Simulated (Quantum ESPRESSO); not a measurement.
# Calculated records

Some values are withheld and marked by numbers in brackets.

```
! title: MgO (Periclase): modes at Γ and the response to a field
! method: DFT PBE, scalar-relativistic, plane waves, PseudoDojo norm-conserving pseudopotentials
! program: Quantum ESPRESSO 7.5
! settings of one run: cutoff 92 Ry, 12×12×12 k-mesh, fixed occupations, response threshold 1.00e-18, field response on, q point (0, 0, 0)
! notes: The database entry behind the starting cell differs from later determinations by our own check (about 0.1 % long). These are harmonic frequencies at zero temperature: anharmonic shifts and linewidths and thermal expansion are left out.
! space group after relaxation: Fm-3m
! volume per atom: 9.62 Å³
! gap on the k-mesh: 4.49 eV
! highest optical zone-centre mode (no LO-TO term): 366.3 cm⁻¹
! highest mode moved by the LO-TO term: [1]
! mean high-frequency dielectric constant: 3.23
! largest Born charge in size (third of the trace): 2.00 e
! mean static dielectric constant: 11.1
! imaginary optical modes at the zone centre (no q mesh in this session): none
CELL_PARAMETERS angstrom
-2.12650 0.00000 2.12650
0.00000 2.12650 2.12650
-2.12650 2.12650 0.00000
ATOMIC_POSITIONS crystal
Mg 0.00000 0.00000 0.00000
O 0.50000 0.50000 0.50000
```

Fill in the bracketed values.

[1] highest mode moved by the LO-TO term (MgO (Periclase)): 680.5 cm⁻¹. Along the directions run, the highest mode that the macroscopic field moves lies at 680 cm⁻¹.

Wall times in the study that this comes from, which may hold more runs than are used here (PBE, MgO, 2 atoms), on shared hosts:

| program | run | k-mesh | cutoff | hardware | runs | wall time |
| --- | --- | --- | --- | --- | --- | --- |
| Quantum ESPRESSO's pw.x | SCF | 8×8×8 | 92 Ry | 4 MPI ranks of Intel Xeon Platinum 8488C (Sapphire Rapids) | 1 | 2.9 s |
| Quantum ESPRESSO's pw.x | cell relaxation | 10×10×10 | 110 Ry | 4 MPI ranks of Intel Xeon Platinum 8488C (Sapphire Rapids) | 1 | 19 s |
| Quantum ESPRESSO's pw.x | SCF | 12×12×12 | 92 Ry | 4 MPI ranks of Intel Xeon Platinum 8488C (Sapphire Rapids) | 6 | 6.9 to 10 s each |
| Quantum ESPRESSO's ph.x | phonons by linear response | 12×12×12 | 92 Ry | 4 MPI ranks of Intel Xeon Platinum 8488C (Sapphire Rapids) | 5 | 80 s to 1.7 min each |
| Quantum ESPRESSO's dynmat.x | zone-centre modes, IR and Raman | 12×12×12 | 92 Ry | 1 thread of Intel Xeon Platinum 8488C (Sapphire Rapids) | 2 | 0.62 to 0.68 s each |

Each time is that of one step. Some steps read the files of earlier runs, which need not all be listed here.

[Host names and launcher messages were left out of these logs when they were recorded.]

[Logs are printed without paths, hosts, clocks, repeated set-up lines and the standing remarks that a program may print on its own settings, such as how far it seeks lower states.]

[Hosts, paths, dates, database ids (printed as entryN), source tags and the programs' standing remarks are cut or masked in the printed files.]
